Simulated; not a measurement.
# Charge state 0 of Au_Al in AlN (F-43m)

One charge state (0) of a substitutional impurity in AlN (F-43m), run in a cell of 54 host atoms with 1 Al taken out and 1 Au put in.

Main program and level: unnamed code; plane-wave PAW DFT, r2SCAN; relaxation and single points of a defect supercell.

**1. The starting structure**

The cell holds 54 atoms: 26 Al, 27 N and 1 Au. Its edges and angles: a = 9.269 Å, b = 9.269 Å, c = 9.269 Å, α = 60.0°, β = 60.0°, γ = 60.0°. It derives from AlN (space group F-43m). Nearest the centre at fractional (0.333, 0.667, 0.667): Au35 at 0.00 Å, N34 at 1.89 Å, N30 at 1.89 Å, N18 at 1.89 Å, N36 at 1.89 Å, Al23 at 3.09 Å, Al31 at 3.09 Å, Al5 at 3.09 Å.

Structure file:

```xyz
54
Lattice="0.0000 6.5542 6.5542 6.5542 0.0000 6.5542 6.5542 6.5542 0.0000" Properties=species:S:1:pos:R:3 pbc="T T T"
Al    0.0000    0.0000    0.0000
N     1.0924    1.0924    1.0924
Al    2.1847    2.1847    0.0000
N     3.2771    3.2771    1.0924
Al    4.3695    4.3695    0.0000
N     5.4618    5.4618    1.0924
Al    2.1847    0.0000    2.1847
N     3.2771    1.0924    3.2771
Al    4.3695    2.1847    2.1847
N     5.4618    3.2771    3.2771
Al    6.5542    4.3695    2.1847
N     7.6466    5.4618    3.2771
Al    4.3695    0.0000    4.3695
N     5.4618    1.0924    5.4618
Al    6.5542    2.1847    4.3695
N     7.6466    3.2771    5.4618
Al    8.7389    4.3695    4.3695
N     9.8313    5.4618    5.4618
Al    0.0000    2.1847    2.1847
N     1.0924    3.2771    3.2771
Al    2.1847    4.3695    2.1847
N     3.2771    5.4618    3.2771
Al    4.3695    6.5542    2.1847
N     5.4618    7.6466    3.2771
Al    2.1847    2.1847    4.3695
N     3.2771    3.2771    5.4618
Al    4.3695    4.3695    4.3695
N     5.4618    5.4618    5.4618
Al    6.5542    6.5542    4.3695
N     7.6466    7.6466    5.4618
Al    4.3695    2.1847    6.5542
N     5.4618    3.2771    7.6466
Al    6.5542    4.3695    6.5542
N     7.6466    5.4618    7.6466
Au    8.7389    6.5542    6.5542
N     9.8313    7.6466    7.6466
Al    0.0000    4.3695    4.3695
N     1.0924    5.4618    5.4618
Al    2.1847    6.5542    4.3695
N     3.2771    7.6466    5.4618
Al    4.3695    8.7389    4.3695
N     5.4618    9.8313    5.4618
Al    2.1847    4.3695    6.5542
N     3.2771    5.4618    7.6466
Al    4.3695    6.5542    6.5542
N     5.4618    7.6466    7.6466
Al    6.5542    8.7389    6.5542
N     7.6466    9.8313    7.6466
Al    4.3695    4.3695    8.7389
N     5.4618    5.4618    9.8313
Al    6.5542    6.5542    8.7389
N     7.6466    7.6466    9.8313
Al    8.7389    8.7389    8.7389
N     9.8313    9.8313    9.8313
```

The host's dielectric constants go in as inputs: 4.64 for the electrons alone, 8.51 with the ions, computed on the host (DFPT, PBEsol, on the r2SCAN cell), and a cell off the functional's own equilibrium shifts the ionic part.

The cell's shortest repeat is 9.3 Å.

The total moment is held at 2 μB.

**2. Relaxing the atoms, r2SCAN**

Each atom starts 0.05 Å or so off its site in a random direction: a symmetric start keeps its symmetry, and would miss off-centre moves and Jahn–Teller distortions. Forces are taken at one point at (¼, ¼, ¼). The moment is locked at 2 μB to get this spin state; other moments, where tried, are runs of their own.

q0_M2.relax/input.yaml

```yaml
crystal:
  lattice:
    - [0.0, 6.55418986, 6.55418986]
    - [6.55418986, 0.0, 6.55418986]
    - [6.55418986, 6.55418986, 0.0]
  atoms:
    - { symbol: Al, position: [0.0, 0.0, 0.0] }
    - { symbol: "N", position: [0.08333333, 0.08333333, 0.08333333] }
    - { symbol: Al, position: [0.0, 0.0, 0.33333333] }
    - { symbol: "N", position: [0.08333333, 0.08333333, 0.41666667] }
    - { symbol: Al, position: [0.0, 0.0, 0.66666667] }
    - { symbol: "N", position: [0.08333333, 0.08333333, 0.75] }
    - { symbol: Al, position: [0.0, 0.33333333, 0.0] }
    - { symbol: "N", position: [0.08333333, 0.41666667, 0.08333333] }
    - { symbol: Al, position: [0.0, 0.33333333, 0.33333333] }
    - { symbol: "N", position: [0.08333333, 0.41666667, 0.41666667] }
    - { symbol: Al, position: [0.0, 0.33333333, 0.66666667] }
    - { symbol: "N", position: [0.08333333, 0.41666667, 0.75] }
    - { symbol: Al, position: [0.0, 0.66666667, 0.0] }
    - { symbol: "N", position: [0.08333333, 0.75, 0.08333333] }
    - { symbol: Al, position: [0.0, 0.66666667, 0.33333333] }
    - { symbol: "N", position: [0.08333333, 0.75, 0.41666667] }
    - { symbol: Al, position: [0.0, 0.66666667, 0.66666667] }
    - { symbol: "N", position: [0.08333333, 0.75, 0.75] }
    - { symbol: Al, position: [0.33333333, 0.0, 0.0] }
    - { symbol: "N", position: [0.41666667, 0.08333333, 0.08333333] }
    - { symbol: Al, position: [0.33333333, 0.0, 0.33333333] }
    - { symbol: "N", position: [0.41666667, 0.08333333, 0.41666667] }
    - { symbol: Al, position: [0.33333333, 0.0, 0.66666667] }
    - { symbol: "N", position: [0.41666667, 0.08333333, 0.75] }
    - { symbol: Al, position: [0.33333333, 0.33333333, 0.0] }
    - { symbol: "N", position: [0.41666667, 0.41666667, 0.08333333] }
    - { symbol: Al, position: [0.33333333, 0.33333333, 0.33333333] }
    - { symbol: "N", position: [0.41666667, 0.41666667, 0.41666667] }
    - { symbol: Al, position: [0.33333333, 0.33333333, 0.66666667] }
    - { symbol: "N", position: [0.41666667, 0.41666667, 0.75] }
    - { symbol: Al, position: [0.33333333, 0.66666667, 0.0] }
    - { symbol: "N", position: [0.41666667, 0.75, 0.08333333] }
    - { symbol: Al, position: [0.33333333, 0.66666667, 0.33333333] }
    - { symbol: "N", position: [0.41666667, 0.75, 0.41666667] }
    - { symbol: Au, position: [0.33333333, 0.66666667, 0.66666667] }
    - { symbol: "N", position: [0.41666667, 0.75, 0.75] }
    - { symbol: Al, position: [0.66666667, 0.0, 0.0] }
    - { symbol: "N", position: [0.75, 0.08333333, 0.08333333] }
    - { symbol: Al, position: [0.66666667, 0.0, 0.33333333] }
    - { symbol: "N", position: [0.75, 0.08333333, 0.41666667] }
    - { symbol: Al, position: [0.66666667, 0.0, 0.66666667] }
    - { symbol: "N", position: [0.75, 0.08333333, 0.75] }
    - { symbol: Al, position: [0.66666667, 0.33333333, 0.0] }
    - { symbol: "N", position: [0.75, 0.41666667, 0.08333333] }
    - { symbol: Al, position: [0.66666667, 0.33333333, 0.33333333] }
    - { symbol: "N", position: [0.75, 0.41666667, 0.41666667] }
    - { symbol: Al, position: [0.66666667, 0.33333333, 0.66666667] }
    - { symbol: "N", position: [0.75, 0.41666667, 0.75] }
    - { symbol: Al, position: [0.66666667, 0.66666667, 0.0] }
    - { symbol: "N", position: [0.75, 0.75, 0.08333333] }
    - { symbol: Al, position: [0.66666667, 0.66666667, 0.33333333] }
    - { symbol: "N", position: [0.75, 0.75, 0.41666667] }
    - { symbol: Al, position: [0.66666667, 0.66666667, 0.66666667] }
    - { symbol: "N", position: [0.75, 0.75, 0.75] }
  host:
    repeats: [3, 3, 3]
    atoms:
      - { symbol: Al, position: [0.0, 0.0, 0.0] }
      - { symbol: "N", position: [0.25, 0.25, 0.25] }
basis:
  ecutwfc: 500
  xc_grid: 2
hamiltonian:
  xc: r2scan
  pseudopotentials: { kind: paw, paw: { folder: soft_1 } }
kpoints:
  mp_grid: { grid: [1, 1, 1], shift: [0.25, 0.25, 0.25] }
magnetization:
  spin_polarized: true
  initial_magnetization: 2
  spin_locking: { lock_magnetization: hard }
scf:
  occupations: { method: fixed }
  max_iter: 100
output:
  forces: true
  charged_corrections:
    epsilon: 4.64
    static_epsilon: 8.51
    defect_position: [0.333333, 0.666667, 0.666667]
relax:
  f_tol: 0.02
  max_steps: 80
  random_displacement: { amplitude: 0.05, seed: 4254 }
checkpoint:
  write: "../q0_M2.relax.run"
  compress: false
  write_wavefunctions: true
  write_every: 100000
```

Command:

```sh
$ dft run input.yaml --threads 4 --pin off --max-ram 7536MiB --backend cpu --events-out ev --progress --plain --runs-dir out
```

Numbers of over 12 decimals in the logs are rounded to 6 here.

Log:

```text
[... repeated set-up lines and file paths are left out, and long positions are rounded to six places ...]
Warning: This run holds its total moment fixed (magnetization.spin_locking.lock_magnetization: hard) and mixes its density by anderson or broyden (scf.mixing.algorithm, typed or taken by auto). [...]
Engine: dft, aarch64-unknown-linux-gnu
Pseudopotentials: kind: paw
Pseudopotential: Al, paw, valence charge 3, recommended cutoff 500 eV (meta_gga), soft_1/Al.paw
Pseudopotential: N, paw, valence charge 5, recommended cutoff 500 eV (meta_gga), soft_1/N.paw
Pseudopotential: Au, paw, valence charge 19, recommended cutoff 500 eV (meta_gga), soft_1/Au.paw
Functional definition: r2SCAN
  parameter k0 = 0.174
  parameter k1 = 0.065
  parameter a1 = 4.9479
  exchange = r2scan_x(k0 = k0, k1 = k1, a1 = a1)
  correlation = r2scan_c
Crystal: 54 atoms, lattice volume = 563.102 Å³
Basis set: ecut = 500 eV, 14331 PW (Γ), exchange–correlation on 144×144×144 points (8 copies of the dense FFT grid, shifted against one another)
Bands: 171, of which v1, the nominal top of the filled ones, is band 116 counted from 1 (115 counted from 0)
Symmetry: 1 space group operations
k-points: 1
Non-local potential: Al, projectors of the file, l = 0: 2, l = 1: 2, l = 2: 1
Non-local potential: N, projectors of the file, l = 0: 2, l = 1: 2, l = 2: 1
Non-local potential: Au, projectors of the file, l = 0: 3, l = 1: 2, l = 2: 2, l = 3: 1
PAW form: soft (Blöchl's): semilocal exchange-correlation on the pseudo side does not see the compensation charge
PAW frozen core: Al, regenerated for the run's functional (the file was generated under x = pbe(κ = 0.804, μ = 0.219515), c = pbe(β = 0.066725))
PAW frozen core: N, regenerated for the run's functional (the file was generated under x = pbe(κ = 0.804, μ = 0.219515), c = pbe(β = 0.066725))
PAW frozen core: Au, regenerated for the run's functional (the file was generated under x = pbe(κ = 0.804, μ = 0.219515), c = pbe(β = 0.066725))
PAW one-centre angular grid: Al, 302 points (default); XC on 160 Gauss nodes
PAW one-centre angular grid: N, 302 points (default); XC on 160 Gauss nodes
PAW one-centre angular grid: Au, 590 points (default); XC on 160 Gauss nodes
Initial density: superposition of atomic densities (chi_scale 0.1, normalization cell, long waves kept (reshape's long-wave potential 0.04 eV rms))
Starting moments: Σ|m| = 2 μB on 54 of 54 sites
Initial wavefunctions: pseudopotential atomic-orbital guess
Functional: x = r2scan, c = r2scan; τ floored in thin density (d = 2e-4 eV/Å³)
SCF iter   1: F=—  HF=-37707.566371 eV  |F-HF|=—  |Δ(HF+E_count)|=         —  Δρ=7.30e-2 (↑6.73e-2 ↓7.30e-2)  dr2=1.37e2  dr2_τ=3.90e0  dr2_m=6.19e-1  M=2.000 μB ∫|m|=2.015 μB  β_m=1.20  ethr=3.10e-3  ⟨swp⟩=5.0  Hψ=1098  notcnv=0  defer=100
preconditioner: auto → Resta (q_TF=auto, 2.353 Å⁻¹)  ε∞=3.4  [insulator: Δε(μ)=0.063 eV  Ē_g=15.059 eV  n_scr=136 (ndim 8)  ℏωp=23.4 eV  f_vac=0.000  ε∞_Penn≈3.4]
spin=Collinear: Resta preconditioning applied to the charge; magnetization (m = ρ↑ − ρ↓) channel mixes plain (no charge-response kernel on spin).
SCF iter   2: F=—  HF=-37681.269825 eV  |F-HF|=—  |Δ(HF+E_count)|=    2.63e1  Δρ=3.65e-2 (↑3.65e-2 ↓3.51e-2)  dr2=3.55e1  dr2_τ=3.44e-1  dr2_m=5.79e-2  M=2.000 μB ∫|m|=2.089 μB  β_m=1.20  ethr=3.10e-3  ⟨swp⟩=3.0  Hψ=602  notcnv=0  defer=104  κ⁻¹=1.0e0(r=1)
SCF iter   3: F=—  HF=-37677.258240 eV  |F-HF|=—  |Δ(HF+E_count)|=    4.01e0  Δρ=1.86e-2 (↑1.84e-2 ↓1.86e-2)  dr2=5.06e0  dr2_τ=4.99e-2  dr2_m=1.40e-2  M=2.000 μB ∫|m|=2.141 μB  β_m=1.20  ethr=3.10e-3  ⟨swp⟩=2.5  Hψ=587  notcnv=0  defer=105  κ⁻¹=6.7e-2(r=2)
SCF iter   4: F=—  HF=-37677.730282 eV  |F-HF|=—  |Δ(HF+E_count)|=   4.72e-1  Δρ=1.21e-2 (↑1.21e-2 ↓1.21e-2)  dr2=1.71e0  dr2_τ=2.41e-2  dr2_m=2.95e-3  M=2.000 μB ∫|m|=2.191 μB  β_m=1.20  ethr=2.18e-3  ⟨swp⟩=2.0  Hψ=361  notcnv=0  defer=106  κ⁻¹=8.6e-3(r=3)
SCF iter   5: F=—  HF=-37677.931965 eV  |F-HF|=—  |Δ(HF+E_count)|=   2.02e-1  Δρ=3.72e-3 (↑3.72e-3 ↓3.71e-3)  dr2=1.78e-1  dr2_τ=2.63e-3  dr2_m=1.37e-3  M=2.000 μB ∫|m|=2.211 μB  β_m=1.20  ethr=7.38e-4  ⟨swp⟩=2.0  Hψ=417  notcnv=0  defer=105  κ⁻¹=8.4e-4(r=4)
SCF iter   6: F=—  HF=-37677.950022 eV  |F-HF|=—  |Δ(HF+E_count)|=   1.81e-2  Δρ=1.14e-3 (↑1.14e-3 ↓1.09e-3)  dr2=1.47e-2  dr2_τ=5.72e-4  dr2_m=1.55e-3  M=2.000 μB ∫|m|=2.193 μB  β_m=1.20  ethr=7.69e-5  ⟨swp⟩=2.5  Hψ=477  notcnv=0  defer=106  κ⁻¹=4.1e-4(r=5)
SCF iter   7: F=—  HF=-37677.957127 eV  |F-HF|=—  |Δ(HF+E_count)|=   7.11e-3  Δρ=7.08e-4 (↑6.70e-4 ↓7.08e-4)  dr2=5.72e-3  dr2_τ=1.02e-4  dr2_m=1.60e-4  M=2.000 μB ∫|m|=2.195 μB  β_m=1.20  ethr=6.34e-6  ⟨swp⟩=2.0  Hψ=536  notcnv=0  defer=106  κ⁻¹=4.2e-5(r=6)
SCF iter   8: F=—  HF=-37677.958127 eV  |F-HF|=—  |Δ(HF+E_count)|=   1.00e-3  Δρ=4.62e-4 (↑4.14e-4 ↓4.62e-4)  dr2=2.10e-3  dr2_τ=4.06e-5  dr2_m=2.81e-5  M=2.000 μB ∫|m|=2.196 μB  β_m=1.20  ethr=2.47e-6  ⟨swp⟩=2.0  Hψ=528  notcnv=0  defer=106  κ⁻¹=1.2e-5(r=7)
SCF iter   9: F=—  HF=-37677.958531 eV  |F-HF|=—  |Δ(HF+E_count)|=   4.04e-4  Δρ=2.40e-4 (↑2.40e-4 ↓1.97e-4)  dr2=5.05e-4  dr2_τ=7.44e-6  dr2_m=5.84e-6  M=2.000 μB ∫|m|=2.193 μB  β_m=1.20  ethr=9.04e-7  ⟨swp⟩=2.0  Hψ=478  notcnv=0  defer=106  κ⁻¹=2.1e-6(r=8)
[...]
relax step   3: F+E_penalty+E_count = -37682.06716242 eV  Δ(F+E_penalty+E_count) = -6.559e-1 eV  max|allowed force component| = 6.407e-1 eV/Å  Δτ_max = 0.2000 Å  (8 SCF iters, dr2 threshold 1.00e-4 eV, accepted)
relax step   4: F+E_penalty+E_count = -37682.08043446 eV  Δ(F+E_penalty+E_count) = -1.327e-2 eV  max|allowed force component| = 7.705e-1 eV/Å  Δτ_max = 0.2000 Å  (8 SCF iters, dr2 threshold 4.72e-5 eV, accepted)
relax step   5: F+E_penalty+E_count = -37682.14506433 eV  Δ(F+E_penalty+E_count) = -6.463e-2 eV  max|allowed force component| = 2.411e-1 eV/Å  Δτ_max = 0.1450 Å  (7 SCF iters, dr2 threshold 7.16e-5 eV, accepted)
relax step   6: F+E_penalty+E_count = -37682.13835911 eV  Δ(F+E_penalty+E_count) = +6.705e-3 eV  max|allowed force component| = 2.647e-1 eV/Å  Δτ_max = 0.0939 Å  (8 SCF iters, dr2 threshold 5.69e-6 eV, rejected (line search))
[...]
relax step   7: F+E_penalty+E_count = -37682.16138155 eV  Δ(F+E_penalty+E_count) = -1.632e-2 eV  max|allowed force component| = 1.598e-2 eV/Å  Δτ_max = 0.0378 Å  (10 SCF iters, accepted)
NSCF: frozen V_eff on 1 k-points
the band table was solved once a step of the walk had ended and its energy, with any forces and stress, was formed, with the checks that follow a solve (1897 applications of the Hamiltonian). They found nothing against the state; [...]
iter 1 solved again at ethr=3.38e-11 eV; its pass at ethr=3.10e-3 eV (dr2=7.84e-8 eV) is discarded
SCF iter   1: F=—  HF=-37682.161382 eV  |F-HF|=—  |Δ(HF+E_count)|=         —  Δρ=2.81e-6 (↑2.72e-6 ↓2.81e-6)  dr2=7.84e-8  dr2_τ=1.32e-9  dr2_m=5.98e-10  M=2.000 μB ∫|m|=2.290 μB  β_m=1.20  ethr=3.38e-11  ⟨swp⟩=1.0  Hψ=952  notcnv=0
SCF iter   2: F=-37682.161382 eV  HF=-37682.161382 eV  |F-HF|=2.91e-8  |Δ(HF+E_count)|=   2.61e-8  Δρ=2.06e-6 (↑2.01e-6 ↓2.06e-6)  dr2=4.45e-8  dr2_τ=7.11e-10  dr2_m=8.62e-11  M=2.000 μB ∫|m|=2.290 μB  ethr=3.38e-11  ⟨swp⟩=3.0  Hψ=630  notcnv=0
SCF 8 converged in 2 iterations: F = -37682.161382 eV  dr2 = 4.45e-8
NSCF: frozen V_eff on 1 k-points
the band table was solved once a step of the walk had ended and its energy, with any forces and stress, was formed, with the checks that follow a solve (1322 applications of the Hamiltonian). They found nothing against the state; [...]
SCF converged after 2 iterations
Stability not checked: this state was not tested for a lower state beside it, because the mixer in use, unlike msr1, does not test its closes by its own steps (another_mixer; see scf.mixing.algorithm and scf.lower_state_search)
Magnetization: 2.0000 μB (117.0000 up, 115.0000 down)
Absolute magnetization: 2.2948 μB (∫|ρ↑−ρ↓|, with the PAW one-centre terms)
Spin contamination: 0.0201 ħ² per cell (⟨S²⟩ above its minimum at these occupations)
Per-site moments (μB) at R_I (Å): [(6.37603279507928e-5, 0.780098), (-9.529314248376667e-5, 0.779729), (1.648555446889445e-5, 0.779695), [... 51 left out ...]
Free energy (F): -37682.161382 eV
Harris-Foulkes:  -37682.161382 eV  (|F-HF|=2.91e-8)
Internal energy: -37682.161382 eV  (E = F + TS)
E sigma→0 (E₀):  -37682.161382 eV
Fermi energy:    8.338643 (↑ 8.146459, ↓ 8.338643) eV
--- Per-component energies (eV) ---
  E_band       = -64.274515
  E_kinetic    = 4823.779043
  E_local      = -9222.637606  (includes V_loc(G=0)·N_el)
  E_nonlocal   = 1269.984851
  E_hartree    = 3694.764520
  E_xc         = -2769.710736
  E_vxc        = -3440.704088  (∫ρ·V_xc dr)
  E_paw        = -25616.075453  (= ΣΔE_a)
  E_vpaw       = -1072.573766  (= ΣTr[D̂ρ^β])
  E_aug_tail   = -0.000230  (compensation charges beyond the density's cutoff)
  E_vtau       = 188.347263  (kinetic-family band-sum trace: ∫τ·v_τ [+ j·A + Jᵃ·Aᵃ] dr)
  E_ewald      = -9859.728263
  E_core_change = -2.537508  (= ΣΔE_core)
  E_smearing   = -0.000000  (= −TS)
  E_closure    = 0.000000  (closes the sum)
  Σ components = -37682.161382   (vs F -37682.161382, Δ=0.00e0)
--- Forces (eV/Å), atoms counted from 1 ---
  atom   1  Al    -0.00115553     0.00164581     0.00037802
  atom   2  N     -0.00003055    -0.00066842     0.00013375
  [... 2 atoms left out ...]
  atom   5  Al     0.00175480     0.00058102    -0.00242054
  [... 7 atoms left out ...]
  atom  13  Al     0.00185281    -0.00303616     0.00110111
  [... 4 atoms left out ...]
  atom  18  N      0.00625306     0.00533988     0.00554149
  [... 4 atoms left out ...]
  atom  23  Al    -0.00149732     0.01197936    -0.00127474
  [... 6 atoms left out ...]
  atom  30  N     -0.00392341    -0.00167040     0.01079100
  atom  31  Al    -0.00173224    -0.00266961     0.01041304
  [... 2 atoms left out ...]
  atom  34  N     -0.00287820     0.01079880    -0.00383779
  atom  35  Au    -0.00949994    -0.01633669    -0.01151137
  atom  36  N      0.00812120     0.00771713     0.00594419
  [... 16 atoms left out ...]
  atom  53  Al     0.00807571    -0.00405453    -0.00251292
  [... 1 atom left out ...]
  max |Σ_I F_I| component: 1.92e-2 eV/Å
--- Band table (eV) ---
  k-point 0 ↑: bands = ["-99.4849", "-50.3575", "-50.3570", "-50.1352", [... 163 left out ...] "18.5755", "18.6531", "19.1177", "19.3180"]
  k-point 0 ↓: bands = ["-99.1523", "-49.9237", "-49.9235", "-49.8251", [... 163 left out ...] "18.6478", "18.6861", "19.1349", "19.3299"]
--- Relaxed structure (7 steps of the walk, 6 accepted, 0 SCFs on fresh bases) ---
  F+E_penalty+E_count = -37682.16138155 eV   max|allowed force component| = 1.598e-2 eV/Å
  atoms:
    - { symbol: Al, position: [0.000697, -0.000981, -0.000589] }
    - { symbol: N, position: [0.084202, 0.082585, 0.082990] }
    [... 2 atoms left out ...]
    - { symbol: Al, position: [-0.000522, 0.002920, 0.664675] }
    [... 7 atoms left out ...]
    - { symbol: Al, position: [-0.000521, 0.664257, 0.003346] }
    [... 4 atoms left out ...]
    - { symbol: N, position: [0.052837, 0.757930, 0.758359] }
    [... 4 atoms left out ...]
    - { symbol: Al, position: [0.334265, 0.002571, 0.666614] }
    [... 6 atoms left out ...]
    - { symbol: N, position: [0.425970, 0.384673, 0.758440] }
    - { symbol: Al, position: [0.334283, 0.666243, 0.002937] }
    [... 2 atoms left out ...]
    - { symbol: N, position: [0.426006, 0.758034, 0.385127] }
    - { symbol: Au, position: [0.338274, 0.670003, 0.670579] }
    - { symbol: N, position: [0.431161, 0.763154, 0.763489] }
    [... 16 atoms left out ...]
    - { symbol: Al, position: [0.670591, 0.666249, 0.666638] }
    [... 1 atom left out ...]
```

Wall time 2.2 min (4 threads of Arm Neoverse V2, shared host); peak memory 1.9 GiB; 8.6 min of CPU time.

Relaxation path:

| step | energy less that of the first step (eV) | largest force component (eV/Å) |
| --- | --- | --- |
| 1 | 0.0000 | 5.4392 |
| 2 | -3.4524 | 1.8447 |
| 3 | -4.1083 | 0.6407 |
| 4 | -4.1216 | 0.7705 |
| 5 | -4.1862 | 0.2411 |
| 6 | -4.1795 | 0.2647 |
| 7 | -4.2025 | 0.0160 |

Relaxation step 6 was tried and not accepted.

The atoms that moved most (Å, from the sites as typed, ahead of the random displacement, the mean shift of all atoms taken out):

| atom | dx | dy | dz | length |
| --- | --- | --- | --- | --- |
| N36 | 0.181 | 0.181 | 0.182 | 0.314 |
| N30 | -0.148 | 0.114 | -0.148 | 0.238 |
| N34 | -0.147 | -0.148 | 0.114 | 0.238 |
| N18 | 0.114 | -0.147 | -0.147 | 0.237 |
| Au35 | 0.054 | 0.056 | 0.055 | 0.095 |
| Al29 | -0.027 | -0.027 | -0.027 | 0.047 |
| Al17 | -0.027 | -0.027 | -0.027 | 0.047 |
| Al33 | -0.027 | -0.027 | -0.027 | 0.047 |

The largest force component ends at 0.0160 eV/Å, within the tolerance of 0.02 eV/Å. The energy fell by 4.20 eV, counted from the randomly displaced start.

Neighbours of Au35 at the end:

| atom | distance (Å) |
| --- | --- |
| N36 | 2.111 |
| N30 | 2.163 |
| N18 | 2.163 |
| N34 | 2.163 |
| Al53 | 3.045 |
| Al31 | 3.045 |
| Al23 | 3.046 |
| Al47 | 3.112 |
| Al25 | 3.113 |
| Al51 | 3.113 |
| Al13 | 3.114 |
| Al21 | 3.114 |
| Al5 | 3.114 |

(Continued in part 2 of 2.)

[Logs are printed without paths, hosts, clocks, repeated set-up lines and the standing remarks that a program may print on its own settings, such as how far it seeks lower states.]

[Hosts, paths, dates, database ids (printed as entryN), source tags and the programs' standing remarks are cut or masked in the printed files.]

[A defect's name tells the site on which it was built; relaxed atoms can leave that site.]

[For some hosts the program warned that the k-mesh of the response run may be too coarse for force constants and the static dielectric constant; such warnings are not shown here.]
